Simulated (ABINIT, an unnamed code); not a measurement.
# SnS2 (P-3m1): one start, several treatments of the self-energy, part 2 of 2

Wanted: the gap of SnS2 (P-3m1) under several approximations.

ABINIT 10.8.3; PBE and many-body steps on it, plane waves. Known limits of the many-body steps: not at the basis limit; no spin-orbit coupling; coarse k mesh.

So far. Step 3 (Screening, 3×3×2 mesh, 194 bands, screening to 176.9 eV): Local fields lower ε∞ by 14 %. On a Γ-centred mesh this coarse the value itself is usually too large, while a short band sum pulls it down. Step 4 (G0W0, Godby-Needs plasmon pole): The gap on the mesh goes from 1.88 eV to 2.76 eV, a correction of +0.89 eV.

## (5) G0W0, Engel-Farid plasmon pole

Level of this step: G0W0 on PBE, plane waves, norm-conserving pseudopotentials (ABINIT).

Contents of run.abi:

```
acell 3*1.0 Angstrom
rprim 
  3.645599877581 0.000000028408 0.000000000000
  -1.822799963392 3.157182091815 0.000000000000
  0.000000000000 0.000000000000 5.893400000000
ntypat 2
znucl 50 16
natom 3
typat 1 2 2
xred 
  -0.000000000000 0.000000000000 0.000000000000
  0.333333333333 0.666666666667 0.252241545298
  0.666666666667 0.333333333333 0.747758454702
pp_dirpath "pseudos"
pseudos "Sn.upf, S.upf"
ecut 38
ngkpt 3 3 2
nshiftk 1
shiftk 0 0 0
kptopt 1
chksymbreak 0
istwfk *1
occopt 1
irdwfk 1
optdriver 4
nband 194
gwcalctyp 0
ecutsigx 38
symsigma 1
nkptgw 2
kptgw 
  0.0000000000 0.0000000000 0.0000000000
  0.3333333333 0.0000000000 0.5000000000
bdgw 
  15 19
  16 19
ecuteps 6.5
irdscr 1
ppmodel 4
indata_prefix "in"
outdata_prefix "out"
tmpdata_prefix "tmp"
```

Run with:

```sh
$ OMP_NUM_THREADS=1 mpirun -n 8 abinit run.abi > log
```

Output:

```text
.Version 10.8.3 of ABINIT. v10.8.2 released Aug 2026.

 Symmetries : space group P-3 m 1 (#164); Bravais hP (primitive hexag.)
[... echo of the input left out ...]
== DATASET  1 ==================================================================
-   mpi_nproc: 8, omp_nthreads: 1 (-1 if OMP is not activated)

--- !DatasetInfo
iteration_state: {dtset: 1, }
dimensions: {natom: 3, nkpt: 6, mband: 194, nsppol: 1, nspinor: 1, nspden: 1, mpw: 5179, }
cutoff_energies: {ecut:  38.0, pawecutdg:  -1.0, }
electrons: {nelect:   3.40000000E+01, charge:   0.00000000E+00, occopt:   1.00000000E+00, tsmear:   1.00000000E-02, }

 SIGMA: Calculation of the GW corrections

 Based on a program developped by R.W. Godby, V. Olevano, G. Onida, and L. Reining.
 Incorporated in ABINIT by V. Olevano, G.-M. Rignanese, and M. Torrent.
.Using double precision arithmetic ; gwpc =  8

[... cell and pseudopotentials left out ...]
--------------------------------------------------------------------------------

 ==== K-mesh for the wavefunctions ====
 Number of points in the irreducible wedge :     6
[... list of points left out ...]
 Together with 12 symmetry operations and time-reversal symmetry
 yields    18 points in the full Brillouin Zone.

 ==== Q-mesh for screening function ====
 Number of points in the irreducible wedge :     6
[... list of points left out ...]
 Together with 12 symmetry operations and time-reversal symmetry
 yields    18 points in the full Brillouin Zone.

 vcoul_init : cutoff-mode = AUXILIARY_FUNCTION
 q-points for optical limit:   1
     1)      0.000010    0.000020    0.000030
 setmesh: FFT mesh size selected  =    36x   36x   64
          total number of points  =        82944

 Number of electrons calculated from density =   34.0000; Expected =   34.0000
[...]
number of omega for Sigma on real axis              0
 max omega for Sigma on real axis  [eV]           0.00
 zcut for avoiding poles [eV]                     0.10

 EPSILON^-1 parameters (SCR file):
 dimension of the eps^-1 matrix on file            373
 dimension of the eps^-1 matrix used               373
 number of plane-waves for wavefunctions          5179
 number of bands                                   194
 number of q-points in IBZ                           6
 number of frequencies                               2
 number of real frequencies                          1
 number of imag frequencies                          1

 matrix elements of self-energy operator (all in [eV])

 Perturbative Calculation

--- !SelfEnergy_ee
iteration_state: {dtset: 1, }
kpoint     : [   0.000,    0.000,    0.000, ]
spin       : 1
KS_gap     :    1.925
QP_gap     :    2.798
Delta_QP_KS:    0.873
data: !SigmaeeData |
     Band     E0 <VxcDFT>   SigX SigC(E0)      Z dSigC/dE  Sig(E)    E-E0       E
       15   4.422 -13.639 -16.287   1.702   0.774  -0.292 -14.371  -0.732   3.691
       16   4.422 -13.639 -16.287   1.702   0.774  -0.292 -14.371  -0.732   3.691
       17   4.746 -13.501 -16.067   1.578   0.773  -0.294 -14.265  -0.764   3.982
[...]
--- !SelfEnergy_ee
iteration_state: {dtset: 1, }
kpoint     : [   0.333,    0.000,    0.500, ]
spin       : 1
KS_gap     :    2.378
QP_gap     :    3.260
Delta_QP_KS:    0.882
data: !SigmaeeData |
     Band     E0 <VxcDFT>   SigX SigC(E0)      Z dSigC/dE  Sig(E)    E-E0       E
[...]
18   6.622 -12.867  -8.977  -3.733   0.798  -0.253 -12.741   0.126   6.748
       19   9.731 -11.008  -6.283  -4.596   0.808  -0.238 -10.904   0.104   9.835

== END DATASET(S) ==============================================================
================================================================================

 -outvars: echo values of variables after computation  --------
           etotal      0.0000000000E+00
            nband         194
             nkpt           6
          spgroup         164
 [... the other variables as echoed above ...]

 Calculation completed.
```

This step gave:

```yaml
g0w0_gap_on_the_points_computed: 2.766 eV
starting_gap_on_the_mesh: 1.876 eV
k_of_the_valence_top: 0, 0, 0
k_of_the_conduction_bottom: 0.3333, 0, 0.5
z_at_the_valence_top: 0.773
z_at_the_conduction_bottom: 0.798
least_direct_g0w0_gap_on_the_computed_points: 2.798 eV
```

Against G0W0 in ABINIT (3×3×2 mesh, 194 bands, screening to 176.9 eV, Godby-Needs plasmon pole), the gap moves by +0.002 eV.

## (6) G0W0, Hybertsen-Louie plasmon pole

Changes to run.abi since step 5:

```diff
@@ -38,3 +38,3 @@
 irdscr 1
-ppmodel 4
+ppmodel 2
 indata_prefix "in"
```

Output:

```text
.Version 10.8.3 of ABINIT. v10.8.2 released Aug 2026.

 Symmetries : space group P-3 m 1 (#164); Bravais hP (primitive hexag.)
[... echo of the input left out ...]
== DATASET  1 ==================================================================
-   mpi_nproc: 8, omp_nthreads: 1 (-1 if OMP is not activated)

--- !DatasetInfo
iteration_state: {dtset: 1, }
dimensions: {natom: 3, nkpt: 6, mband: 194, nsppol: 1, nspinor: 1, nspden: 1, mpw: 5179, }
cutoff_energies: {ecut:  38.0, pawecutdg:  -1.0, }
[...]
Band     E0 <VxcDFT>   SigX SigC(E0)      Z dSigC/dE  Sig(E)    E-E0       E
[...]
18   6.622 -12.867  -8.977  -4.037   0.846  -0.182 -12.991  -0.124   6.498
       19   9.731 -11.008  -6.283  -4.726   0.851  -0.175 -11.009  -0.001   9.731

== END DATASET(S) ==============================================================
================================================================================

 -outvars: echo values of variables after computation  --------
           etotal      0.0000000000E+00
            nband         194
             nkpt           6
          spgroup         164
 [... the other variables as echoed above ...]

 Calculation completed.
```

This step gave:

* G0W0 gap on the points computed: 2.733 eV
* starting gap on the mesh: 1.876 eV
* k of the valence top: 0, 0, 0
* k of the conduction bottom: 0.3333, 0, 0.5
* least direct G0W0 gap on the computed points: 2.827 eV

Against G0W0 in ABINIT (3×3×2 mesh, 194 bands, screening to 176.9 eV, Godby-Needs plasmon pole), the gap moves by −0.031 eV.

## (7) One-shot Hartree-Fock

This step: one-shot Hartree-Fock on PBE, plane waves, norm-conserving pseudopotentials.

Changes to run.abi since step 6:

```diff
@@ -25,4 +25,4 @@
 optdriver 4
-nband 194
-gwcalctyp 0
+nband 21
+gwcalctyp 5
 ecutsigx 38
@@ -36,5 +36,4 @@
   16 19
-ecuteps 6.5
-irdscr 1
-ppmodel 2
+ixc_sigma 40
+fftgw 31
 indata_prefix "in"
```

Output:

```text
.Version 10.8.3 of ABINIT. v10.8.2 released Aug 2026.

 Symmetries : space group P-3 m 1 (#164); Bravais hP (primitive hexag.)
[... echo of the input left out ...]
== DATASET  1 ==================================================================
-   mpi_nproc: 8, omp_nthreads: 1 (-1 if OMP is not activated)

--- !DatasetInfo
iteration_state: {dtset: 1, }
dimensions: {natom: 3, nkpt: 6, mband: 21, nsppol: 1, nspinor: 1, nspden: 1, mpw: 5179, }
cutoff_energies: {ecut:  38.0, pawecutdg:  -1.0, }
[...]
Band     E0 <VxcDFT>   SigX SigC(E0)      Z dSigC/dE  Sig(E)    E-E0       E
[...]
18   6.622 -12.867  -8.977   0.000   1.000   0.000  -8.977   3.890  10.512
       19   9.731 -11.008  -6.283   0.000   1.000   0.000  -6.283   4.725  14.457

== END DATASET(S) ==============================================================
================================================================================

 -outvars: echo values of variables after computation  --------
           etotal      0.0000000000E+00
            nband          21
             nkpt           6
          spgroup         164
 [... the other variables as echoed above ...]

 Calculation completed.
```

Numbers from this step:

```yaml
quasiparticle_gap_on_the_points_computed: 8.332 eV
starting_gap_on_the_mesh: 1.876 eV
k_of_the_valence_top: 0, 0, 0
k_of_the_conduction_bottom: 0.3333, 0, 0.5
least_direct_quasiparticle_gap_on_the_computed_points: 8.69 eV
```

Against G0W0 in ABINIT (3×3×2 mesh, 194 bands, screening to 176.9 eV, Godby-Needs plasmon pole), the gap moves by +5.568 eV.

## (8) Side by side

| run | mesh | bands | screening cutoff (eV) | DFT gap (eV) | gap on the mesh (eV) | direct (eV) | ε∞ used |
| --- | --- | --- | --- | --- | --- | --- | --- |
| G0W0, Godby-Needs plasmon pole | 3×3×2 | 194 | 176.9 | 1.876 | 2.764 | 2.834 | 11.39 |
| G0W0, Engel-Farid plasmon pole | 3×3×2 | 194 | 176.9 | 1.876 | 2.766 | 2.798 | 11.39 |
| G0W0, Hybertsen-Louie plasmon pole | 3×3×2 | 194 | 176.9 | 1.876 | 2.733 | 2.827 | 11.39 |
| one-shot Hartree-Fock | 3×3×2 | - | - | 1.876 | 8.332 | 8.690 | - |

## (9) What came out

- G0W0, Godby-Needs plasmon pole: 2.764 eV
- G0W0, Engel-Farid plasmon pole: 2.766 eV
- G0W0, Hybertsen-Louie plasmon pole: 2.733 eV
- one-shot Hartree-Fock: 8.332 eV
- known limits: not at the basis limit; no spin-orbit coupling; coarse k mesh

What this shows: G0W0, Engel-Farid plasmon pole: +0.002 eV against G0W0, Godby-Needs plasmon pole. G0W0, Hybertsen-Louie plasmon pole: −0.031 eV against G0W0, Godby-Needs plasmon pole. One-shot Hartree-Fock: +5.568 eV against G0W0, Godby-Needs plasmon pole. Bare exchange alone opens the gap to 8.33 eV; against G0W0, correlation takes back 5.57 eV. Bands and cutoff are finite, so the gap is not at the basis limit. The miss can reach some tenths of an eV and take either sign; the mesh is an error of its own. In the G0W0 runs levels were corrected at 2 k points alone, so a gap called «on the mesh» is the least over those, and an edge elsewhere would be missed. A denser mesh or path gives a starting gap of 1.38 eV: the GW mesh misses a band edge, so its gaps are not the fundamental one. The 3×3×2 mesh is coarse for this cell, which bears on the long-range parts of exchange and screening. The many-body steps are scalar-relativistic: spin-orbit coupling is not in them.

[Paths, hosts, dates, memory and timing lines, banners, echoed tables and standing remarks are left out of the program output.]

[Logs are printed without paths, hosts, clocks, repeated set-up lines and the standing remarks that a program may print on its own settings, such as how far it seeks lower states.]

[Runs of the session that timed out or met a known fault of the program may be left out.]

[Hosts, paths, dates, database ids (printed as entryN), source tags and the programs' standing remarks are cut or masked in the printed files.]

[G0W0 gaps are taken among the corrected bands and points alone; a level outside them can change the order at an edge.]

[Where the unnamed code stands beside ABINIT at settings called matched, ABINIT's density can come from a denser mesh and the files from another edition; pairs whose starting gaps differed by over 0.03 eV were left out, so agreement reads better than it is.]
